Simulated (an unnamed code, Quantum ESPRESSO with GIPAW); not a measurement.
**Shieldings and field gradients in Zn(OH)2 (Wulfingite (deuterated))**

What would the 1H NMR spectrum of Zn(OH)2 (Wulfingite (deuterated)) look like, and which site gives which line?

Program: Quantum ESPRESSO with GIPAW 8.0dev (patched build). Level of theory: DFT, PBEsol, plane-wave PAW (pslibrary 1.0.0 recipes), scalar-relativistic, GIPAW; a patched development version of the program. Results are calculated unless marked as measured.

This is a report of a sequence of runs, with most program output left out.

**1. Set-up**

The structure is orthorhombic, space group P2_12_12_1 (No. 19). Conventional cell: a = 4.909 Å, b = 5.146 Å, c = 8.488 Å, α = 90.00°, β = 90.00°, γ = 90.00°. Nearest to Zn lie 4 O at 1.97 to 1.99 Å. O has 2 H at 1.01 to 1.72 Å and 2 Zn at 1.97 to 1.99 Å nearest. O has 2 H at 1.01 to 1.76 Å and 2 Zn at 1.98 Å nearest. Nearest to H lie 1 O at 1.01 Å. H has 1 O at 1.01 Å nearest. Farther neighbours and most contacts between anions are not listed.

The cell is an entry of the Crystallography Open Database; it need not be the form that is stable at ambient conditions.

This structure had its atoms relaxed beforehand (DFT, PBEsol, plane-wave PAW (pslibrary 1.0.0 recipes), Quantum ESPRESSO with GIPAW), starting from the database entry, since shieldings follow bond lengths closely.

**2. Self-consistent run**

The shielding is a linear response of the occupied states, which this run provides. It is converged far beyond what an energy needs, since the response uses the wavefunctions themselves. No empty states are asked for: the response is solved without them. The mesh has a spacing of 0.26 Å⁻¹ at most. The PAW files were made with ld1.x from the pslibrary 1.0.0 recipes, with GIPAW reconstruction switched on.

File run_scf.py:

```python
from ase import Atoms
from ase.calculators.espresso import Espresso, EspressoProfile

atoms = Atoms(
    ['Zn', 'Zn', 'Zn', 'Zn', 'O', 'O', 'O', 'O', 'O', 'O', 'O', 'O', 'H', 'H', 'H', 'H', 'H', 'H', 'H', 'H'],
    cell=[
        [4.90855000, 0.00000000, 0.00000000],
        [0.00000000, 5.14641000, 0.00000000],
        [0.00000000, 0.00000000, 8.48800000],
    ],
    scaled_positions=[
        [0.92718877, 0.14577456, 0.87631155],
        [0.57281123, 0.85422544, 0.37631155],
        [0.42718877, 0.35422544, 0.12368845],
        [0.07281123, 0.64577456, 0.62368845],
        [0.82104700, 0.81721683, 0.77452993],
        [0.67895300, 0.18278317, 0.27452993],
        [0.32104700, 0.68278317, 0.22547007],
        [0.17895300, 0.31721683, 0.72547007],
        [0.88300879, 0.61716213, 0.41887028],
        [0.61699121, 0.38283787, 0.91887028],
        [0.38300879, 0.88283787, 0.58112972],
        [0.11699121, 0.11716213, 0.08112972],
        [0.75078426, 0.32358366, 0.34564445],
        [0.74921574, 0.67641634, 0.84564445],
        [0.25078426, 0.17641634, 0.65435555],
        [0.24921574, 0.82358366, 0.15435555],
        [0.53458063, 0.85817567, 0.66018537],
        [0.96541937, 0.14182433, 0.16018537],
        [0.03458063, 0.64182433, 0.33981463],
        [0.46541937, 0.35817567, 0.83981463],
    ],
    pbc=True,
)
atoms.calc = Espresso(
    profile=EspressoProfile(command='mpirun -np 4 pw.x -nk 4', pseudo_dir='./'),
    pseudopotentials={
        'Zn': 'Zn.pbesol-dn-kjpaw_psl.1.0.0-gipaw.UPF',
        'O': 'O.pbesol-n-kjpaw_psl.1.0.0-gipaw.UPF',
        'H': 'H.pbesol-kjpaw_psl.1.0.0-gipaw.UPF',
    },
    input_data={
        'control': {'calculation': 'scf', 'prefix': 'x', 'outdir': './tmp/'},
        'system': {'ecutwfc': 55, 'ecutrho': 330, 'nbnd': 52},
        'electrons': {'conv_thr': 1.0e-10, 'mixing_beta': 0.7, 'electron_maxstep': 100},
    },
    kpts=(5, 5, 3),
    koffset=(1, 1, 1),
)
print('energy', atoms.get_potential_energy(), 'eV')
```

ASE writes espresso.pwi from it and starts pw.x, whose log goes to espresso.pwo.

Started as:

```console
> python run_scf.py
```

It converged in 31 cycles to an estimated accuracy of 3e-11 Ry, on 18 irreducible k-points.

**3. Magnetic response**

A uniform field breaks periodicity, so gipaw.x applies it as a wave of small q and takes the limit. It solves for the first-order states, builds the induced current and gets the field at each nucleus by Biot–Savart; the PAW spheres add what the smooth waves miss near the nuclei. pawproj makes the reconstruction use the PAW data sets' own projectors.

File nmr.in:

```
&inputgipaw
  job = 'nmr'
  prefix = 'x'
  tmp_dir = './tmp/'
  restart_mode = 'from_scratch'
  verbosity = 'low'
  q_gipaw = 0.01
  spline_ps = .true.
  conv_threshold = 1.0d-11
  use_nmr_macroscopic_shape = .false.
  pawproj(1) = .true.
  pawproj(2) = .true.
  pawproj(3) = .true.
/
```

Started as:

```console
> mpirun -np 4 gipaw.x -in nmr.in > nmr.out
```

Hardware: 4 MPI ranks.

The f-sum rule is met to 0.0019 of 76.4 (0.002 %). Converged shieldings require that this miss be small, but a small miss does not prove them.

From the symmetric part of each tensor, with principal values σ11 ≤ σ22 ≤ σ33: σ_iso is their mean, the span is σ33 − σ11 and the skew 3(σ_iso − σ22)/span. (gipaw.x prints an anisotropy in another convention.)

| site | atom no. | atoms in cell | σ_iso (ppm) | span (ppm) | skew |
| --- | --- | --- | --- | --- | --- |
| Zn | 1 | 4 | 1480 | 67 | 0.86 |
| O(1) | 5 | 4 | 259.4 | 48.5 | 0.35 |
| O(2) | 9 | 4 | 256.3 | 62.8 | 0.13 |
| H(1) | 13 | 4 | 14.68 | 33.98 | 0.82 |
| H(2) | 17 | 4 | 14.48 | 34.76 | 0.85 |

The macroscopic shape term is switched off. For a spherical sample the valence susceptibility of this run would add about 8 ppm to every site, a rough estimate, since the susceptibility converges slowly and lacks part of the PAW terms. Differences within the crystal don't depend on it, but shieldings of different compounds can't be compared to better than a few ppm without it.

In this run the largest span is that of Zn (site symmetry 1), with principal values 1456, 1460 and 1523 ppm. On O(1) the most shielded direction lies 6° off its short bond to H. On O(2) the most shielded direction lies 7° off its short bond to H.

How the isotropic values are made up (ppm). The core part is that of the free atom's core; bare is the current of the smooth valence states; the last two are what the PAW spheres add to the diamagnetic and the paramagnetic current:

| site | core | bare | reconstruction, dia | reconstruction, para |
| --- | --- | --- | --- | --- |
| Zn | 2274.6 | 36.7 | 214.3 | -1046.1 |
| O(1) | 270.5 | 72.1 | 17.8 | -100.9 |
| O(2) | 270.5 | 71.2 | 17.7 | -103.1 |
| H(1) | 0.0 | 13.8 | 0.9 | 0.0 |
| H(2) | 0.0 | 13.6 | 0.9 | 0.0 |

**4. Quadrupolar couplings**

2H, 17O and 67Zn have a quadrupole moment, which couples to the field gradient and broadens the lines. The gradient is a property of the ground-state density and needs no response; it is taken from a second code that counts the whole PAW charge. C_Q = eQV_zz/h, with Q = 0.00285783 barn for 2H, -0.02558 barn for 17O, 0.122 barn for 67Zn.

This step: DFT, PBEsol, plane-wave PAW, default files (PAW set soft_2), scalar-relativistic, field gradients (unnamed code), on the same atoms.

File input.yaml:

```yaml
crystal:
  lattice:
    - [4.90855, 0.0, 0.0]
    - [0.0, 5.14641, 0.0]
    - [0.0, 0.0, 8.488]
  atoms:
    - { symbol: Zn, position: [0.927188767, 0.1457745642, 0.8763115458] }
    - { symbol: Zn, position: [0.572811233, 0.8542254358, 0.3763115458] }
    - { symbol: Zn, position: [0.427188767, 0.3542254358, 0.1236884542] }
    - { symbol: Zn, position: [0.072811233, 0.6457745642, 0.6236884542] }
    - { symbol: O, position: [0.8210469951, 0.8172168346, 0.7745299305] }
    - { symbol: O, position: [0.6789530049, 0.1827831654, 0.2745299305] }
    - { symbol: O, position: [0.3210469951, 0.6827831654, 0.2254700695] }
    - { symbol: O, position: [0.1789530049, 0.3172168346, 0.7254700695] }
    - { symbol: O, position: [0.883008786, 0.6171621288, 0.4188702817] }
    - { symbol: O, position: [0.616991214, 0.3828378712, 0.9188702817] }
    - { symbol: O, position: [0.383008786, 0.8828378712, 0.5811297183] }
    - { symbol: O, position: [0.116991214, 0.1171621288, 0.0811297183] }
    - { symbol: H, position: [0.7507842567, 0.3235836647, 0.3456444525] }
    - { symbol: H, position: [0.7492157433, 0.6764163353, 0.8456444525] }
    - { symbol: H, position: [0.2507842567, 0.1764163353, 0.6543555475] }
    - { symbol: H, position: [0.2492157433, 0.8235836647, 0.1543555475] }
    - { symbol: H, position: [0.5345806265, 0.858175672, 0.6601853702] }
    - { symbol: H, position: [0.9654193735, 0.141824328, 0.1601853702] }
    - { symbol: H, position: [0.0345806265, 0.641824328, 0.3398146298] }
    - { symbol: H, position: [0.4654193735, 0.358175672, 0.8398146298] }
kpoints:
  mp_grid: { grid: [5, 5, 3] }
scf:
  occupations: { method: fixed }
hamiltonian:
  xc: pbesol
  pseudopotentials: { kind: paw, frozen_core: stored }
output:
  forces: false
  stress: false
  efg:
    quadrupole_moments_barn: { Zn: 0.122, O: -0.02558, H: 0.00285783 }
```

Started as:

```console
> dft run input.yaml --threads 4 --pin off --max-ram 16384MiB --backend cpu --events-out ev --progress --plain --runs-dir out
```

Run time: 8.6 s. Hardware: 4 threads; peak memory 0.68 GiB; 30 s of CPU time.

Among nuclei of half-integer spin the second-order effect is largest for 67Zn on Zn (spin 5/2, C_Q -4.27 MHz): at 9.4 T it moves the centre of gravity of the MAS line by -180 ppm from δ_iso, and by a quarter of that at twice the field, by δ_Q = −(3/40)(C_Q/ν0)²(1 + η²/3)[I(I+1) − 3/4]/[I²(2I−1)²] × 10⁶ ppm with ν0 = 25.1 MHz.

**5. From shieldings to shifts**

A shielding is counted from the bare nucleus and a shift from a reference compound, with the opposite sign. A fitted line does better than one reference, as its slope takes up part of the functional's error. For ¹H and ⁷Li, with little paramagnetic shielding, slope and scatter come mostly from geometry, vibration and the shape term.

Shifts follow from reference lines fitted to measured solids with this functional and these files. 1H: δ = (29.71 − σ) / 1.204, zero at TMS, fitted to 11 measured values, from Ca(BH4)2, Ca(OH)2, CsH2PO4, LiBH4, LiH, MgH2, NaH, NaOH and NH4H2PO4, with a scatter of 0.61 ppm r.m.s., with σ taken with the shape term of a sphere (7.8 ppm here). Kinds of site that fitted badly were split off after the misses were seen, so the scatter is that of the points kept.

Covalently bonded atoms count as neighbours within 1.18 times the sum of their radii. Otherwise a cation's neighbours lie within 1.2 times its shortest bond (1.3 for large cations, each anion's radius taken off where they differ), and an anion's are the cations that count it.

| site | atom no. | atoms in cell | surroundings | bonds (Å) | δ_iso (ppm) | C_Q (MHz) | η_Q |
| --- | --- | --- | --- | --- | --- | --- | --- |
| Zn | 1 | 4 | ZnO4 | 1.97 to 1.99 | - | -4.27 | 0.34 |
| O(1) | 5 | 4 | hydroxyl, 120°; 3 neighbours | 1.01 to 1.99 | - | -4.90 | 0.93 |
| O(2) | 9 | 4 | hydroxyl, 118°; 3 neighbours | 1.01 to 1.98 | - | -4.47 | 0.96 |
| H(1) | 13 | 4 | bound to O, H bond to O at 1.76 Å | 1.007 | 6.01 | 0.196 | 0.04 |
| H(2) | 17 | 4 | bound to O, H bond to O at 1.72 Å | 1.010 | 6.18 | 0.189 | 0.05 |

The 2 O sites spread over 3.1 ppm in shielding, from O(2) (least shielded) to O(1). The 2 H sites spread over 0.21 ppm in shielding, from H(2) (least shielded) to H(1).

Simulated spectrum, 1H MAS at 60 kHz, 7.05 T (300.2 MHz), lines broadened by 0.5 ppm; rigid lattice, with dipolar and J couplings left out: a single narrow line at 6.09 ppm.

At this broadening the 2 sites give 1 resolved isotropic line.

Simulated spectrum: 17O fast MAS, 23.5 T (135.7 MHz), central transition to second order, lines broadened by 1.5 ppm; the axis counts ppm from the isotropic position of O(1), as −Δσ; rigid lattice, with dipolar and J couplings and satellite transitions left out.

offset (ppm), intensity and a bar:
```
     10.1       0.00 
      8.9       0.00 
      7.7       0.00 
      6.4       0.00 
      5.3       0.01 
      4.1       0.02 #
      2.9       0.14 ####
      1.7       0.22 #######
      0.5       0.28 ########
     -0.7       0.42 #############
     -1.9       0.49 ###############
     -3.1       0.56 #################
     -4.3       0.69 #####################
     -5.5       0.93 ############################
     -6.1       1.00 ##############################
     -6.7       0.94 ############################
     -7.9       0.68 ####################
     -9.1       0.65 ###################
    -10.3       0.78 #######################
    -10.8       0.81 ########################
    -11.5       0.75 #######################
    -12.7       0.49 ###############
    -13.8       0.34 ##########
    -15.1       0.27 ########
    -16.3       0.17 #####
    -17.5       0.14 ####
    -18.7       0.13 ####
    -19.9       0.12 ####
    -21.1       0.10 ###
    -22.2       0.04 #
    -23.5       0.01 
    -24.7       0.00 
    -25.8       0.00 
    -27.1       0.00 
    -28.3       0.00 
    -29.4       0.00
```

Most prominent maxima (ppm: height): -6.1: 1.00, -10.8: 0.81.

Simulated spectrum: 67Zn fast MAS, 23.5 T (62.7 MHz), central transition to second order, lines broadened by 3 ppm; the axis counts ppm from the isotropic position of Zn, as −Δσ; rigid lattice, with dipolar and J couplings and satellite transitions left out.

(offset (ppm), intensity): (10.3, 0.00), (7.3, 0.00), (4.3, 0.00), (1.4, 0.01), (-1.4, 0.02), (-4.3, 0.25), (-7.3, 0.52), (-10.1, 0.59), (-13.0, 0.69), (-16.0, 0.89), (-17.8, 1.00), (-18.7, 0.96), (-21.7, 0.75), (-24.7, 0.67), (-27.6, 0.64), (-30.4, 0.64), (-33.4, 0.66), (-36.3, 0.74), (-39.1, 0.94), (-39.5, 0.95), (-42.0, 0.68), (-45.0, 0.49), (-47.7, 0.41), (-50.7, 0.30), (-53.7, 0.12), (-56.6, 0.10), (-59.4, 0.09), (-62.4, 0.09), (-65.3, 0.08), (-68.1, 0.08), (-71.0, 0.03), (-74.0, 0.00), (-76.7, 0.00), (-79.7, 0.00), (-82.7, 0.00), (-85.4, 0.00)

Most prominent maxima (ppm: height): -17.8: 1.00, -39.5: 0.95.

**6. Results**

```yaml
1h_shift: 6.18, 6.01 ppm
2h_size_of_c_q: 0.189, 0.196 MHz
17o_shielding_without_shape_term: 256.3, 259.4 ppm
17o_size_of_c_q: 4.47, 4.90 MHz
67zn_shielding_without_shape_term: 1480 ppm
67zn_size_of_c_q: 4.27 MHz
```

**Reading.** 1H has 2 sites, in the ratio 1:1: H(2) (bound to O, H bond to O at 1.72 Å) at a shift of 6.18 and H(1) (bound to O, H bond to O at 1.76 Å) at a shift of 6.01 ppm. The closest two lie 0.17 ppm apart, less than the scatter of the reference line; errors within one crystal cancel in part, but their order is not certain. No sound run at another cutoff or mesh is at hand, so convergence rests on the f-sum rule and on experience with these files. Hydrogen's values are less sure: spans of ¹H carry errors of some ppm on PAW files, the bulk susceptibility matters on its narrow scale, and it is treated as a fixed classical nucleus at 0 K. In PBE checks against another PAW code, field gradients made this way came out (cores as stored) 4 to 9 % larger on O (three silicas and corundum) and 6 % smaller on Al (corundum alone). This build of gipaw.x prints that it is not audited and that its numbers are no references by themselves. It also reports spline_ps as false although the input sets it; why was not traced. The field gradients use PAW files made for PBE.

[Logs are printed without paths, hosts, clocks, repeated set-up lines and the standing remarks that a program may print on its own settings, such as how far it seeks lower states.]

[Hosts, paths, dates, database ids (printed as entryN), source tags and the programs' standing remarks are cut or masked in the printed files.]

[Where no reference line passes its bar on scatter, no shift is given, so a measured shift of this compound may stand uncompared.]
